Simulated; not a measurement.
# W_C (0) in a 128-atom cell of C (Fd-3m), part 2 of 2

Aim: the structure, spin and electronic states of W_C in C (Fd-3m) with charge 0. The model is a cell of 128 host atoms with 1 C taken out and 1 W put in.

Plane-wave PAW DFT, PBEsol; relaxation and single points of a defect supercell.

So far: Starting point; Geometry, PBEsol.

## 3. Levels and charges at this geometry

Level of this step: plane-wave PAW DFT, PBEsol; single point of a neutral defect supercell on the structure relaxed with PBEsol; PAW set soft_1.

The relaxed structure is kept and the sampling changed to a 2×2×2 shifted mesh. This run also reports how far each state near the gap is spread.

The sampling is now a 2×2×2 shifted mesh.

q0.point/input.yaml reads:

```yaml
crystal:
  checkpoint: "../q0.relax.run"
  host: checkpoint
basis:
  ecutwfc: 420
  xc_grid: 2
hamiltonian:
  xc: pbesol
  pseudopotentials: { kind: paw, paw: { folder: soft_1 }, xc_functional: pbe }
kpoints:
  mp_grid: { grid: [2, 2, 2], shift: [0.5, 0.5, 0.5] }
scf:
  occupations: { method: fermi_dirac, width: 0.01 }
  max_iter: 100
output:
  forces: true
  eigenvalues: true
  charged_corrections:
    epsilon: 5.87
    static_epsilon: 5.87
    defect_position: [0.5, 0.5, 0.5]
  eigenstates: { localisation: true }
  populations: true
  band_densities: [{ bands: [v1, v1] }, { bands: [c1, c1] }]
  write_density: true
  write_potential: true
  volumetric_format: npy
checkpoint:
  read: "../q0.relax.run"
  write: "../q0.point.run"
  compress: false
  write_wavefunctions: false
  write_every: 100000
```

Started as:

```bash
$ dft run input.yaml --threads 4 --pin off --max-ram 7536MiB --backend cpu --events-out ev --progress --plain --runs-dir out
```

Numbers of over 12 decimals in the logs are rounded to 6 here.

The log of the run:

```text
[...]
crystal.checkpoint: the structure is that of <dir>, a `relax` run, at its step 10: its result, under pbesol at a charge of 0 e; 128 atoms read, 0 with a starting moment; crystal.structure_sha256 for this input is
[...]
Crystal: 128 atoms, lattice volume = 718.100 Å³
Basis set: ecut = 420 eV, 14163 PW (Γ), exchange–correlation on 144×144×144 points (8 copies of the dense FFT grid, shifted against one another)
Bands: 389, of which v1, the nominal top of the filled ones, is band 261 counted from 1 (260 counted from 0)
Symmetry: 1 space group operations
[...]
k-points: 4 of 8 (time reversal used)
[...]
Stability of the state it starts from, as read at its close in the unpolarized treatment: not read negative (Ritz values of 1 − χ₀K, real part plus size of imaginary part, from 0.93 to 1.1, by its mixing steps under no symmetry)
[...]
iter 1 solved again at ethr=5.90e-6 eV; its pass at ethr=3.10e-3 eV (dr2=3.08e-2 eV) is discarded
[...]
SCF iter   8: F=-41570.021296 eV  HF=-41570.021296 eV  |F-HF|=1.34e-8  |Δ(HF+E_count)|=  9.75e-10  Δρ=2.39e-6  dr2=2.61e-8  ethr=1.92e-11  ⟨swp⟩=12.5  Hψ=9781  notcnv=0
SCF 1 converged in 8 iterations: F = -41570.021296 eV  dr2 = 2.61e-8
[...]
SCF converged after 8 iterations
Free energy (F): -41570.021296 eV
[...]
Internal energy: -41570.011697 eV  (E = F + TS)
E sigma→0 (E₀):  -41570.016497 eV
Entropy (-TS):   -0.009600 eV (-0.075 meV/atom)
Fermi energy:    16.043612 eV
[...]
--- Forces (eV/Å), atoms counted from 1 ---
  atom   1  C      0.03207101     0.03238060     0.03183739
  atom   2  C     -0.03180886    -0.03159426    -0.03135030
  [... 51 atoms left out ...]
  atom  54  C     -0.38144173    -0.08197229     0.02506468
  [... 23 atoms left out ...]
  atom  78  C      0.02510179    -0.38204754    -0.08115151
  atom  79  C     -0.07863436     0.17506724    -0.06787581
  [... 4 atoms left out ...]
  atom  84  C     -0.08290181     0.02742550    -0.38459713
  atom  85  W      0.36222047     0.36324026     0.36895756
  atom  86  C     -0.09666253    -0.09526966    -0.09721758
  atom  87  C      0.01075175     0.10181162    -0.01634324
  [... 5 atoms left out ...]
  atom  93  C      0.10235910    -0.01730844     0.00956533
  [... 21 atoms left out ...]
  atom 115  C     -0.06527645    -0.07744135     0.17351723
  [... 1 atom left out ...]
  atom 117  C     -0.01791749     0.00884097     0.10025508
  [... 11 atoms left out ...]
  max |Σ_I F_I| component: 1.05e-5 eV/Å
--- Band table (eV) ---
[...]
[... further k-points left out ...]
--- Löwdin populations: 128 sites ---
  site symbol       q [e]
     0      C      3.9872
     1      C      3.9875
  [... 51 atoms left out ...]
    53      C      4.1339
  [... 23 atoms left out ...]
    77      C      4.1339
    78      C      3.9964
  [... 4 atoms left out ...]
    83      C      4.1339
    84      W     13.2307
    85      C      4.1394
    86      C      3.9952
  [... 5 atoms left out ...]
    92      C      3.9952
  [... 21 atoms left out ...]
   114      C      3.9964
  [... 1 atom left out ...]
   116      C      3.9951
  [... 11 atoms left out ...]
  spilling = 0.003300 (of n_electrons = 522.000000)
--- Band densities, each state counted as filled ---
  window                                       electrons  max residual (eV)  cut levels
  bands: [v1, v1]                               2.000000             4.4e-9           0
  bands: [c1, c1]                               2.000000             9.5e-5           0
```

It took 1.8 min on 4 threads of Arm Neoverse V2, shared host; peak memory 4.9 GiB; 6.7 min of CPU time.

In the SCF lines HF is the Harris–Foulkes energy and dr2 the Hartree energy of the density residual, in eV; the loop may stop once dr2 is under the threshold and the program's other checks hold. Hψ counts applications of the Hamiltonian.

Under PBEsol at a 2×2×2 shifted mesh the largest force component on this structure is 0.38 eV/Å, so it isn't at rest in these settings.

States next to the filling edge at the first k-point, on the run's own zero (eigenstates.tsv). The participation number counts the atoms that a state is spread over, of 128; bands count from 0.

| spin | band | energy (eV) | occupation | participation | largest share on | share |
| --- | --- | --- | --- | --- | --- | --- |
| both | 256 | 13.036 | 2.00 | 26.3 | W85 | 0.13 |
| both | 257 | 13.334 | 2.00 | 32.5 | C86 | 0.12 |
| both | 258 | 13.677 | 2.00 | 106.6 | W85 | 0.04 |
| both | 259 | 13.678 | 2.00 | 106.5 | W85 | 0.04 |
| both | 260 | 15.970 | 2.00 | 3.5 | W85 | 0.52 |
| both | 261 | 15.972 | 2.00 | 3.5 | W85 | 0.52 |
| both | 262 | 18.287 | 0.00 | 81.5 | W85 | 0.06 |
| both | 263 | 18.289 | 0.00 | 81.3 | W85 | 0.06 |
| both | 264 | 18.302 | 0.00 | 51.9 | W85 | 0.08 |
| both | 265 | 18.442 | 0.00 | 120.0 | C48 | 0.01 |
| both | 266 | 18.443 | 0.00 | 119.9 | C108 | 0.01 |

Löwdin populations of the atoms near the centre, and their excess over far atoms of the same element, which can also hold differences between inequivalent host sites (the log counts sites from 0):

| atom | distance from the centre (Å) | electrons | excess |
| --- | --- | --- | --- |
| W85 | 0.02 | 13.231 | - |
| C86 | 1.84 | 4.139 | 0.152 |
| C78 | 1.86 | 4.134 | 0.146 |
| C54 | 1.86 | 4.134 | 0.146 |
| C84 | 1.86 | 4.134 | 0.146 |
| C79 | 2.57 | 3.996 | 0.009 |
| C87 | 2.57 | 3.995 | 0.008 |
| C117 | 2.57 | 3.995 | 0.007 |

Valence density in the ac plane at fractional y = 0.500, through the centre, with atoms of C and W within 0.45 Å of it. It is the smooth field of the valence electrons, not physical close to the nuclei.

Ten even steps from '0' (0.2 e/Å³) to '9' (5.6 e/Å³), each cell a mean:
```
2210001221000122100012210001
1210000121000012100001210000
1110000111000011100001110000
1111100111110011111001111100
2211122211112222111222211122
2210122221011222101222211122
2210002221000122100012210001
1210001110000012100001210000
1110000111000001100000110000
1111101111112211111001111100
2211122211126863111222211122
2211122221016997200122211122
2210012220003899400012210001
1210000121000255300001210000
1110000111000011100000110000
1111000111100001110000111000
2211122221111111111112111122
2211122221012222111222211122
2210001221000222100122210001
1210000121000022100001210000
1110000111000011100000110000
1111100111100011110001111100
2211122221112222111222111122
2211122221112222111222211122
```
Columns run along a (10.1 Å), rows up along c (10.1 Å). Atoms in or near the plane, at fractional coordinates: C at (0.00, 0.00), C at (0.00, 0.25), C at (0.00, 0.50), C at (0.00, 0.75), C at (0.25, 0.00), C at (0.25, 0.25), C at (0.24, 0.50), C at (0.24, 0.76), C at (0.50, 0.00), C at (0.50, 0.24), W at (0.50, 0.50), C at (0.50, 0.75), C at (0.75, 0.00), C at (0.76, 0.24) and more.

Electrostatic potential energy in the ac plane at fractional y = 0.500, through the centre, with atoms of C and W within 0.45 Å of it. With pseudopotentials it is smooth inside the atoms' cores, unlike the true potential.

Ten even steps from '_' (-45 eV) to '@' (14 eV), each cell a mean:
```
__::##@@@@%%==__::##@@@@%%==__::##@@@@%%==__::##@@@@%%==
****%%@@@@@@@@##**%%@@@@@@%%****%%@@@@@@%%****%%@@@@@@@@
%%####@@@@@@@@%%####@@@@@@@@%%####@@@@@@@@%%####@@@@@@@@
%%**==**%%%%%%%%**==**@@%%%%%%**==**%%%%%%%%**==**%%%%%%
++##****##==::==##****%%++::==******%%++--==##++**##++--
__==%%%%%%==____==%%%%%%**____--##%%%%++____--%%%%%%++__
__::##@@@@%%--..--%%@@@@%%++..::##@@@@%%==__::##@@@@%%==
****%%@@@@@@%%####%%@@@@@@@@##**%%@@@@@@@@##**%%@@@@@@@@
%%####@@@@@@@@%%##%%@@@@%%@@@@%%##%%@@@@@@@@####@@@@@@@@
%%**==##%%%%%%##**##%%##++++##%%****%%%%%%%%**==**%%%%%%
++**++**##++--++##%%%%++--::--++##%%%%**--==******##++--
__==%%%%%%==____++%%@@**--::::--**%%@@**..__--##%%%%++__
__::##@@@@%%--..--%%@@%%++--::::==%%@@%%++....**@@@@%%==
****%%@@@@@@%%****%%@@@@%%++----==##@@@@@@##**%%@@@@@@%%
%%####@@@@@@@@%%####@@@@@@@@%%####%%@@@@@@@@####@@@@@@@@
%%**==**@@@@%%%%**==**@@@@@@@@%%%%%%@@@@@@%%**==**%%@@%%
++##****%%++--++##****%%**==**%%####%%**==++##****##++--
__==%%%%%%++____==%%%%%%++____==####%%**..__--%%%%%%++__
__::##@@@@%%--..::##@@@@%%--__::##@@@@%%==__..**@@@@%%==
****%%@@@@@@%%****%%@@@@@@%%**++##@@@@@@%%**++##@@@@@@%%
%%####@@@@@@@@%%####@@@@@@@@%%####@@@@@@@@@@####@@@@@@@@
%%**==**@@%%%%%%**==**@@%%%%%%**==##@@@@%%%%**==**%%%%%%
++##****%%++--++##****%%++--++##++**%%**--++##++++##++--
__==%%%%%%++____==%%%%%%++____--%%%%%%++____==%%%%%%++__
```
Columns run along a (10.1 Å; values clipped at the 3rd and 97th percentile), rows up along c (10.1 Å). Atoms in or near the plane, at fractional coordinates: C at (0.00, 0.00), C at (0.00, 0.25), C at (0.00, 0.50), C at (0.00, 0.75), C at (0.25, 0.00), C at (0.25, 0.25), C at (0.24, 0.50), C at (0.24, 0.76), C at (0.50, 0.00), C at (0.50, 0.24), W at (0.50, 0.50), C at (0.50, 0.75), C at (0.75, 0.00), C at (0.76, 0.24) and more.

## 4. What came out

| Item | Value |
| --- | --- |
| charge | 0 |
| total moment | none, the run has no spin polarisation |
| energy over the lowest state of this charge, uncorrected | 0.44 eV |
| energy gained in the first finished relaxation of this state as set up | 21.67 eV, from the randomly displaced start |
| largest displacement from the ideal sites | 0.32 Å |
| neighbours of W85 | C 1.85, C 1.85, C 1.85, C 1.86, C 2.56, C 2.56, C 2.56, C 2.57, C 2.57, C 2.57, C 2.58, C 2.58, C 2.58, C 2.59 Å |
| move of W85 off its site | 0.02 Å |
| states at the filling edge | filled in part |

At charge 0 the cell relaxes by 21.67 eV from its start (a figure that depends in part on that start) in its first finished relaxation; after the last one (PBEsol) atoms stand up to 0.32 Å from the ideal sites. place-levels (PBEsol) holds charge 0 at 2 μB (lowest) and 0 μB (0.44 eV over the lowest), and puts (+1/0) at 0.80 eV and (0/−1) at 3.37 eV above the valence top, with a gap of 4.02 eV. Another run of this charge, with another spin or start, lies 0.44 eV lower under PBEsol at a 2×2×2 shifted mesh, so this is not the ground state. The energy fell by 21.668 eV from the randomly displaced start; against the sites as typed, C78 ends farthest off, by 0.32 Å. Under PBEsol at a 2×2×2 shifted mesh, some levels at the filling edge are filled in part, under a smearing of 0.01 eV. Keep in mind: PBEsol makes the gap too small and tends to spread out bound carriers; spin–orbit coupling, which can matter with heavy atoms, is left out; force components of up to 0.38 eV/Å remain in a run at the final settings.

[Logs are printed without paths, hosts, clocks, repeated set-up lines and the standing remarks that a program may print on its own settings, such as how far it seeks lower states.]

[Hosts, paths, dates, database ids (printed as entryN), source tags and the programs' standing remarks are cut or masked in the printed files.]

[A defect's name tells the site on which it was built; relaxed atoms can leave that site.]

[For some hosts the program warned that the k-mesh of the response run may be too coarse for force constants and the static dielectric constant; such warnings are not shown here.]
